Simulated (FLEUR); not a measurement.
# Collinear magnetic orders of NiI2 with FLEUR, part 2 of 2

Aim: find out whether NiI2 carries moments, and which collinear order costs least.

FLEUR MaX-R8.1; PBE with U = 6 eV on Ni d; all-electron FLAPW, Dirac cores, scalar-relativistic bands.

So far. Step 2 (Order 1, typed as ferro +): After 32 cycles the largest moment stands at 1.57 μB.

The database entry behind the starting cell differs from later determinations by our own check (an axis about 0.9 % short against later determinations), so it need not match the best structure at ambient conditions.

**3. Run 2 (antiferro q=(0,0,1/2) +-)**

An opposed order shows whether neighbours prefer unlike signs.

This order needs a doubled cell of 6 atoms. The mesh is halved along the doubled vector, so that both cells sample the same points. The k list default-1 (kpts.xml, not shown) is a Γ-centred 8×8×4 mesh.

inp.xml reads:

```
<?xml version="1.0" encoding="UTF-8" standalone="no"?>
<fleurInput fleurInputVersion="0.39">
   <comment>
      NiI2
   </comment>
   <calculationSetup>
      <cutoffs Kmax="3.6" Gmax="10.8" GmaxXC="10.8" numbands="0"/>
      <scfLoop itmax="120" minDistance="0.0001" maxIterBroyd="15" imix="Anderson" alpha="0.05" precondParam="0.0" spinf="2.0" sdNocoIR="T"/>
      <coreElectrons ctail="T" frcor="F" kcrel="0" coretail_lmax="0"/>
      <xcFunctional name="pbe" relativisticCorrections="F"/>
      <magnetism jspins="2"/>
      <soc l_soc="F" theta="0.0" phi="0.0" spav="F"/>
      <expertModes spex="0" secvar="F"/>
      <geometryOptimization l_f="F" forcealpha="1.0" forcemix="BFGS" epsdisp="0.00001" epsforce="0.00001"/>
      <ldaU l_linMix="F" mixParam="0.05" spinf="1.0"/>
   </calculationSetup>
   <cell>
      <bzIntegration valenceElectrons="104.0" mode="hist" fermiSmearingEnergy="0.00183747">
         <kPointListSelection listName="default-1"/>
         <xi:include xmlns:xi="http://www.w3.org/2001/XInclude" href="kpts.xml"> </xi:include>
      </bzIntegration>
      <xi:include xmlns:xi="http://www.w3.org/2001/XInclude" href="sym.xml"> </xi:include>
      <bulkLattice scale="1.0">
         <bravaisMatrix>
            <row-1>    3.6774070384715998     2.1231519435001220    12.3676275768617909</row-1>
            <row-2>   -3.6774070384715998     2.1231519435001220    12.3676275768617909</row-2>
            <row-3>    0.0000000000000000    -8.4926077743784329    24.7352551537235819</row-3>
         </bravaisMatrix>
      </bulkLattice>
   </cell>
   <atomSpecies>
      <species name="Nickel (Ni2.001" element="Ni" atomicNumber="28">
         <mtSphere radius="2.56" gridPoints="847" logIncrement="0.015"/>
         <atomicCutoffs lmax="10" lnonsphr="8"/>
         <electronConfig flipSpins="F">
            <coreConfig>(1s1/2) (2s1/2) (2p1/2) (2p3/2)</coreConfig>
            <valenceConfig>(3s1/2) (3p1/2) (3p3/2) (4s1/2) (3d3/2) (3d5/2)</valenceConfig>
            <stateOccupation state="(3d3/2)" spinUp="2.0" spinDown="1.2"/>
            <stateOccupation state="(3d5/2)" spinUp="3.0" spinDown="1.8"/>
         </electronConfig>
         <energyParameters s="4" p="4" d="3" f="4"/>
         <ldaU l="2" U="6.0" J="0.0" l_amf="F"/>
         <lo type="SCLO" l="0" n="3" eDeriv="0"/>
         <lo type="SCLO" l="1" n="3" eDeriv="0"/>
      </species>
      <species name="Nickel (Ni-2.001" element="Ni" atomicNumber="28">
         <mtSphere radius="2.56" gridPoints="847" logIncrement="0.015"/>
         <atomicCutoffs lmax="10" lnonsphr="8"/>
         <electronConfig flipSpins="F">
            <coreConfig>(1s1/2) (2s1/2) (2p1/2) (2p3/2)</coreConfig>
            <valenceConfig>(3s1/2) (3p1/2) (3p3/2) (4s1/2) (3d3/2) (3d5/2)</valenceConfig>
            <stateOccupation state="(3d3/2)" spinUp="1.2" spinDown="2.0"/>
            <stateOccupation state="(3d5/2)" spinUp="1.8" spinDown="3.0"/>
         </electronConfig>
         <energyParameters s="4" p="4" d="3" f="4"/>
         <ldaU l="2" U="6.0" J="0.0" l_amf="F"/>
         <lo type="SCLO" l="0" n="3" eDeriv="0"/>
         <lo type="SCLO" l="1" n="3" eDeriv="0"/>
      </species>
      <species name="Iodine (I)" element="I" atomicNumber="53">
         <mtSphere radius="2.56" gridPoints="847" logIncrement="0.015"/>
         <atomicCutoffs lmax="10" lnonsphr="8"/>
         <electronConfig flipSpins="F">
            <coreConfig>(1s1/2) (2s1/2) (2p1/2) (2p3/2) (3s1/2) (3p1/2) (3p3/2) (4s1/2) (3d3/2) (3d5/2) (4p1/2) (4p3/2)</coreConfig>
            <valenceConfig>(5s1/2) (4d3/2) (4d5/2) (5p1/2) (5p3/2)</valenceConfig>
            <stateOccupation state="(5p1/2)" spinUp="0.833333" spinDown="0.833333"/>
            <stateOccupation state="(5p3/2)" spinUp="1.666667" spinDown="1.666667"/>
         </electronConfig>
         <energyParameters s="5" p="5" d="5" f="4"/>
         <lo type="SCLO" l="2" n="4" eDeriv="0"/>
      </species>
   </atomSpecies>
   <atomGroups>
      <atomGroup species="Nickel (Ni2.001">
         <relPos label="                   1">.0000000000 .0000000000 .0000000000</relPos>
         <force calculate="T" relaxXYZ="TTT"/>
      </atomGroup>
      <atomGroup species="Nickel (Ni-2.001">
         <relPos label="                   2">.0000000000 .0000000000 1.000/2.000</relPos>
         <force calculate="T" relaxXYZ="TTT"/>
      </atomGroup>
      <atomGroup species="Iodine (I)">
         <relPos label="                   3">1.000/4.000 1.000/4.000 1.000/8.000</relPos>
         <relPos label="                   6">-1.000/4.000 -1.000/4.000 -1.000/8.000</relPos>
         <force calculate="T" relaxXYZ="TTT"/>
      </atomGroup>
      <atomGroup species="Iodine (I)">
         <relPos label="                   4">1.000/4.000 1.000/4.000 -3.000/8.000</relPos>
         <relPos label="                   5">-1.000/4.000 -1.000/4.000 3.000/8.000</relPos>
         <force calculate="T" relaxXYZ="TTT"/>
      </atomGroup>
   </atomGroups>
   <output dos="F" band="F" slice="F">
      <bandDOS minEnergy="-.5*Htr" maxEnergy="0.5*Htr" sigma="0.015" storeEVData="T"/>
      <plotting iplot="0" polar="F">
         <plot TwoD="T" vec1="  1.0  0.0  0.0" vec2="  0.0  1.0  0.0" vec3="  0.0  0.0  1.0" zero="  0.0  0.0  0.0" file="plot"/>
      </plotting>
      <moessbauerParams electricFieldGradient="F" isomerShift="F" coreHyperfine="F" valenceHyperfine="F"/>
   </output>
</fleurInput>
```

crystal.txt reads:

```
NiI2
&input film=F cartesian=F /
1.94600000000  1.12352362380  6.54466666670
-1.94600000000  1.12352362380  6.54466666670
0.00000000000  -4.49409449540  13.08933333340
1.8897261246
1.0 1.0 1.0

6
28 0.00000000000  0.00000000000  0.00000000000 : 2.001
28 0.00000000000  0.00000000000  0.50000000000 : -2.001
53 0.25000000000  0.25000000000  0.12500000000
53 0.25000000000  0.25000000000  0.62500000000
53 0.75000000000  0.75000000000  0.37500000000
53 0.75000000000  0.75000000000  0.87500000000

&kpt div1=8 div2=8 div3=4 gamma=T /
```

Started as:

```bash
$ OMP_NUM_THREADS=1 inpgen -f crystal.txt > inpgen.log  # inp.xml is then edited as shown
$ OMP_NUM_THREADS=1 mpirun -n 4 fleur_MPI > fleur.log
```

What it wrote:

```text
[banner, memory and clock lines left out]
Welcome to FLEUR        (www.flapw.de)
      MaX-Release 8.1          (www.max-centre.eu)

 ========== k-point set info ==========
 Selected k-point list: default-1
 k-point list type: mesh
 0 x 0 x 0
 Number of k points: 80

 ------------Calculation Setup---------------------------
 Number of PE/node        :            4
 Number of OMP-threads    :            1
 k-points in parallel     :            4
 pe's per k-point         :            1
 No of k-point loops      :           20
 Eigenvalue solver        :       lapack
 Number of basis functions:          997
 Approximate size of matrices (H+S) per k-point:         0.015 GB
 no density matrix found ... skipping LDA+U
 Reset of history
 Iteration:     1   Distance:      24.20982663 me/bohr^3
 Iteration:     2   Distance:      24.41191181 me/bohr^3
 Iteration:     3   Distance:      19.66130590 me/bohr^3
 Iteration:     4   Distance:      13.91733165 me/bohr^3
 Iteration:     5   Distance:      16.85429799 me/bohr^3
 Iteration:     6   Distance:      10.50818405 me/bohr^3
 Iteration:     7   Distance:      10.66077695 me/bohr^3
 Iteration:     8   Distance:       9.05682031 me/bohr^3
 Iteration:     9   Distance:       6.98758448 me/bohr^3
 Iteration:    10   Distance:       6.33811662 me/bohr^3
[... 24 iterations left out ...]
 Iteration:    35   Distance:       0.00081307 me/bohr^3
 Iteration:    36   Distance:       0.00031478 me/bohr^3
 Iteration:    37   Distance:       0.00019620 me/bohr^3
 Iteration:    38   Distance:       0.00017044 me/bohr^3
 Iteration:    39   Distance:       0.00014092 me/bohr^3
 Iteration:    40   Distance:       0.00013212 me/bohr^3
 Iteration:    41   Distance:       0.00054818 me/bohr^3
 Iteration:    42   Distance:       0.00032760 me/bohr^3
 Iteration:    43   Distance:       0.00034392 me/bohr^3
 Iteration:    44   Distance:       0.00004742 me/bohr^3

 ********************************************************************
 Run finished successfully
 Stop message:
   all done
 ********************************************************************

--- out.xml (last complete iteration) ---
<iteration numberForCurrentRun="   44" overallNumber="   44">
         [... left out ...]
         <bandgap value="1.4774082840" units="eV"/>
         <sumValenceSingleParticleEnergies value="-98.6273180422" units="Htr"/>
         <FermiEnergy value="0.1781385505" units="Htr"/>
         <valenceDensity>
            <mtCharges spin="1">
               <mtCharge atomType="1" total="9.3759969" s="1.2193360" p="3.2139890" d="4.9242264" f="0.0148866"/>
               <mtCharge atomType="2" total="7.8039686" s="1.2106018" p="3.2105566" d="3.3644979" f="0.0148883"/>
               <mtCharge atomType="3" total="7.4442098" s="0.8158859" p="1.6135984" d="5.0095484" f="0.0041386"/>
               <mtCharge atomType="4" total="7.3952856" s="0.8145282" p="1.5666237" d="5.0091236" f="0.0040115"/>
            </mtCharges>
            <mtCharges spin="2">
               <mtCharge atomType="1" total="7.8039686" s="1.2106018" p="3.2105566" d="3.3644979" f="0.0148883"/>
               <mtCharge atomType="2" total="9.3759969" s="1.2193360" p="3.2139890" d="4.9242264" f="0.0148866"/>
               <mtCharge atomType="3" total="7.3952856" s="0.8145282" p="1.5666237" d="5.0091236" f="0.0040115"/>
               <mtCharge atomType="4" total="7.4442098" s="0.8158859" p="1.6135984" d="5.0095484" f="0.0041386"/>
            </mtCharges>
            <spinDependentCharge spin="1" total="52.0000000" interstitial="5.1410436" mtSpheres="46.8589564"/>
            <spinDependentCharge spin="2" total="52.0000000" interstitial="5.1410436" mtSpheres="46.8589564"/>
            <totalCharge value="104.0000000000"/>
         </valenceDensity>
         [... left out ...]
         <magneticMomentsInMTSpheres units="muBohr">
            <globalMagMoment atomType="1" vec="0.00000   0.00000   1.57203"/>
            <localMagMoment atomType="1" vec="0.00000   0.00000   1.57203"/>
            <globalMagMoment atomType="2" vec="0.00000   0.00000  -1.57203"/>
            <localMagMoment atomType="2" vec="0.00000   0.00000  -1.57203"/>
            <globalMagMoment atomType="3" vec="0.00000   0.00000   0.04892"/>
            <localMagMoment atomType="3" vec="0.00000   0.00000   0.04892"/>
            <globalMagMoment atomType="4" vec="0.00000   0.00000  -0.04892"/>
            <localMagMoment atomType="4" vec="0.00000   0.00000  -0.04892"/>
         </magneticMomentsInMTSpheres>
         [... left out ...]
         <totalEnergy value="   -31517.8105922461" units="Htr">
            <sumOfEigenvalues value="   -19095.7883415010">
               <coreElectrons value="-18997.1610234588"/>
               <valenceElectrons value="-98.6273180422"/>
            </sumOfEigenvalues>
            <densityCoulombPotentialIntegral value="-51254.0236599339"/>
            <densityEffectivePotentialIntegral value="-52367.9903318191"/>
            <chargeDenXCDenIntegral value="-853.9478813784"/>
            <FockExchangeEnergyValence value="0.0000000000"/>
            <FockExchangeEnergyCore value="0.0000000000"/>
         [... left out ...]
            <dftUCorrection value="-1.7129141963"/>
            <tkbTimesEntropy value="0.0000000000"/>
            <freeEnergy value="-31517.8105922461"/>
            <extrapolationTo0K value="-31517.8105922461"/>
         </totalEnergy>
         [... left out ...]
         <ldaUDensityMatrixConvergence>
            <distance spin="1" distance="0.000010"/>
            <distance spin="2" distance="0.000010"/>
         </ldaUDensityMatrixConvergence>
         <densityConvergence units="me/bohr^3">
            <chargeDensity spin="1" distance="0.0000328573"/>
            <chargeDensity spin="2" distance="0.0000328560"/>
            <overallChargeDensity distance="0.0000474237"/>
            <spinDensity distance="0.0000454887"/>
         </densityConvergence>
      </iteration>
```

Wall time 13 min (4 MPI ranks of Intel Xeon 6975P-C (Granite Rapids), shared host); peak memory 0.84 GiB; 51 min of CPU time.

Spin moment in the muffin-tin sphere by atom:

```tsv
atom	spin moment in the muffin-tin sphere (μB)
Ni1	1.57
Ni2	-1.57
I3	0.05
I4	-0.05
I5	-0.05
I6	0.05
```

This step gave:

```yaml
free_energy: -857643.3177 eV
program_s_band_gap_on_this_mesh_in_a_metal_only_a_level_spacing: 1.477 eV
magnetization: 0 μB
final_state: antiferromagnetic
```

It lies 0.771 meV a seeded atom over the first start, and its largest moment is 1.57 μB against 1.57 μB.

**4. Order 3, typed as no spin polarisation**

A spinless run shows what the cell costs with no moments; under a U that can hold a penalty on part-filled orbitals beside the lost exchange.

The k list default-1 (kpts.xml, not shown) is a Γ-centred 8×8×8 mesh.

inp.xml reads:

```
<?xml version="1.0" encoding="UTF-8" standalone="no"?>
<fleurInput fleurInputVersion="0.39">
   <comment>
      NiI2
   </comment>
   <calculationSetup>
      <cutoffs Kmax="3.6" Gmax="10.8" GmaxXC="10.8" numbands="0"/>
      <scfLoop itmax="120" minDistance="0.0001" maxIterBroyd="15" imix="Anderson" alpha="0.05" precondParam="0.0" spinf="2.0" sdNocoIR="T"/>
      <coreElectrons ctail="T" frcor="F" kcrel="0" coretail_lmax="0"/>
      <xcFunctional name="pbe" relativisticCorrections="F"/>
      <magnetism jspins="1"/>
      <soc l_soc="F" theta="0.0" phi="0.0" spav="F"/>
      <expertModes spex="0" secvar="F"/>
      <geometryOptimization l_f="F" forcealpha="1.0" forcemix="BFGS" epsdisp="0.00001" epsforce="0.00001"/>
      <ldaU l_linMix="F" mixParam="0.05" spinf="1.0"/>
   </calculationSetup>
   <cell>
      <bzIntegration valenceElectrons="52.0" mode="hist" fermiSmearingEnergy="0.00183747">
         <kPointListSelection listName="default-1"/>
         <xi:include xmlns:xi="http://www.w3.org/2001/XInclude" href="kpts.xml"> </xi:include>
      </bzIntegration>
      <xi:include xmlns:xi="http://www.w3.org/2001/XInclude" href="sym.xml"> </xi:include>
      <bulkLattice scale="1.0">
         <bravaisMatrix>
            <row-1>    3.6774070384527024     2.1231519435190194    12.3676275768617909</row-1>
            <row-2>   -3.6774070384527024     2.1231519435190194    12.3676275768617909</row-2>
            <row-3>    0.0000000000000000    -4.2463038871892165    12.3676275768428940</row-3>
         </bravaisMatrix>
      </bulkLattice>
   </cell>
   <atomSpecies>
      <species name="Nickel (Ni)" element="Ni" atomicNumber="28">
         <mtSphere radius="2.56" gridPoints="847" logIncrement="0.015"/>
         <atomicCutoffs lmax="10" lnonsphr="8"/>
         <electronConfig flipSpins="F">
            <coreConfig>(1s1/2) (2s1/2) (2p1/2) (2p3/2)</coreConfig>
            <valenceConfig>(3s1/2) (3p1/2) (3p3/2) (4s1/2) (3d3/2) (3d5/2)</valenceConfig>
            <stateOccupation state="(3d3/2)" spinUp="1.600000" spinDown="1.600000"/>
            <stateOccupation state="(3d5/2)" spinUp="2.400000" spinDown="2.400000"/>
         </electronConfig>
         <energyParameters s="4" p="4" d="3" f="4"/>
         <ldaU l="2" U="6.0" J="0.0" l_amf="F"/>
         <lo type="SCLO" l="0" n="3" eDeriv="0"/>
         <lo type="SCLO" l="1" n="3" eDeriv="0"/>
      </species>
      <species name="Iodine (I)" element="I" atomicNumber="53">
         <mtSphere radius="2.56" gridPoints="847" logIncrement="0.015"/>
         <atomicCutoffs lmax="10" lnonsphr="8"/>
         <electronConfig flipSpins="F">
            <coreConfig>(1s1/2) (2s1/2) (2p1/2) (2p3/2) (3s1/2) (3p1/2) (3p3/2) (4s1/2) (3d3/2) (3d5/2) (4p1/2) (4p3/2)</coreConfig>
            <valenceConfig>(5s1/2) (4d3/2) (4d5/2) (5p1/2) (5p3/2)</valenceConfig>
            <stateOccupation state="(5p1/2)" spinUp="0.833333" spinDown="0.833333"/>
            <stateOccupation state="(5p3/2)" spinUp="1.666667" spinDown="1.666667"/>
         </electronConfig>
         <energyParameters s="5" p="5" d="5" f="4"/>
         <lo type="SCLO" l="2" n="4" eDeriv="0"/>
      </species>
   </atomSpecies>
   <atomGroups>
      <atomGroup species="Nickel (Ni)">
         <relPos label="                   1">.0000000000 .0000000000 .0000000000</relPos>
         <force calculate="T" relaxXYZ="TTT"/>
      </atomGroup>
      <atomGroup species="Iodine (I)">
         <relPos label="                   2">1.000/4.000 1.000/4.000 1.000/4.000</relPos>
         <relPos label="                   3">-1.000/4.000 -1.000/4.000 -1.000/4.000</relPos>
         <force calculate="T" relaxXYZ="TTT"/>
      </atomGroup>
   </atomGroups>
   <output dos="F" band="F" slice="F">
      <bandDOS minEnergy="-.5*Htr" maxEnergy="0.5*Htr" sigma="0.015" storeEVData="T"/>
      <plotting iplot="0" polar="F">
         <plot TwoD="T" vec1="  1.0  0.0  0.0" vec2="  0.0  1.0  0.0" vec3="  0.0  0.0  1.0" zero="  0.0  0.0  0.0" file="plot"/>
      </plotting>
      <moessbauerParams electricFieldGradient="F" isomerShift="F" coreHyperfine="F" valenceHyperfine="F"/>
   </output>
</fleurInput>
```

crystal.txt reads:

```
NiI2
&input film=F cartesian=F /
1.94599999999  1.12352362381  6.54466666670
-1.94599999999  1.12352362381  6.54466666670
0.00000000000  -2.24704724770  6.54466666669
1.8897261246
1.0 1.0 1.0

3
28 0.00000000000  0.00000000000  0.00000000000
53 0.25000000000  0.25000000000  0.25000000000
53 0.75000000000  0.75000000000  0.75000000000

&kpt div1=8 div2=8 div3=8 gamma=T /
```

What it wrote:

```text
[banner, memory and clock lines left out]
Welcome to FLEUR        (www.flapw.de)
      MaX-Release 8.1          (www.max-centre.eu)

 ========== k-point set info ==========
 Selected k-point list: default-1
 k-point list type: mesh
 0 x 0 x 0
 Number of k points: 68

 [... set-up left out ...]
 no density matrix found ... skipping LDA+U
 Reset of history
 Iteration:     1   Distance:      22.86740035 me/bohr^3
 Iteration:     2   Distance:      21.36530758 me/bohr^3
 Iteration:     3   Distance:      14.60254509 me/bohr^3
 Iteration:     4   Distance:       8.17283679 me/bohr^3
[...]
<sumOfEigenvalues value="    -9547.1782365253">
               <coreElectrons value="-9499.0589241411"/>
               <valenceElectrons value="-48.1193123841"/>
            </sumOfEigenvalues>
         [... left out ...]
            <freeEnergy value="-15758.8458508071"/>
            <extrapolationTo0K value="-15758.8450316942"/>
         </totalEnergy>
         [... left out ...]
         <ldaUDensityMatrixConvergence>
            <distance spin="1" distance="0.000002"/>
         </ldaUDensityMatrixConvergence>
         <densityConvergence units="me/bohr^3">
            <chargeDensity spin="1" distance="0.0000648942"/>
         </densityConvergence>
      </iteration>
```

Wall time 44 s (4 MPI ranks); peak memory 0.3 GiB; 2.9 min of CPU time.

This step gave:

| Property | Result |
| --- | --- |
| free energy | -428820.0412 eV |
| program's band gap on this mesh (in a metal only a level spacing) | 0.003649 eV |
| final state | non-magnetic (no spin polarisation) |

It lies 1618 meV a seeded atom over the first start.

**5. The states side by side**

Free energies are divided by the number of seeded atoms, so that cells of unlike size compare. Wavevectors q in the names are fractions of the primitive cell's reciprocal vectors.

Orders:

```tsv
start	final state	typed order kept	energy over the lowest (meV a seeded atom)	largest sphere moment (μB)	net moment (μB a primitive cell)	mesh matched	CPU time (s)
ferro +	ferromagnetic	yes	0	1.573	2	yes	382.9
antiferro q=(0,0,1/2) +-	antiferromagnetic	yes	0.7714	1.572	0	yes	3080
no spin polarisation	non-magnetic	-	1618	0	0	yes	173.1
```

**6. Outcome**

* lowest state found: ferromagnetic (typed ferro +)
* largest site spin moment: 1.57 μB
* next finished state: antiferromagnetic, 0.771 meV a seeded atom higher
* spinless run over the lowest (under a U no clean measure of the moments): 1618 meV a seeded atom

In words: The lowest state found is ferromagnetic, reached from the start ferro +, with moments up to 1.57 μB. The two lowest states lie so close that the mesh, the functional or spin–orbit coupling could swap them. Under a U a spinless run can be left with part-filled orbitals, which the U penalises, or fall into a low-spin state, so its energy is no clean measure of what the moments gain. Only 3 starts were tried; other patterns of signs, canted and longer-period orders were not.

[Logs and program files are shortened in this print: banners, set-up blocks, solver, clock and traceback lines can be left out without a mark of their own.]

[Logs are printed without paths, hosts, clocks, repeated set-up lines and the standing remarks that a program may print on its own settings, such as how far it seeks lower states.]

[Hosts, paths, dates, database ids (printed as entryN), source tags and the programs' standing remarks are cut or masked in the printed files.]

[Where a cell is said to come from a database of computed structures, the database is the Materials Project.]
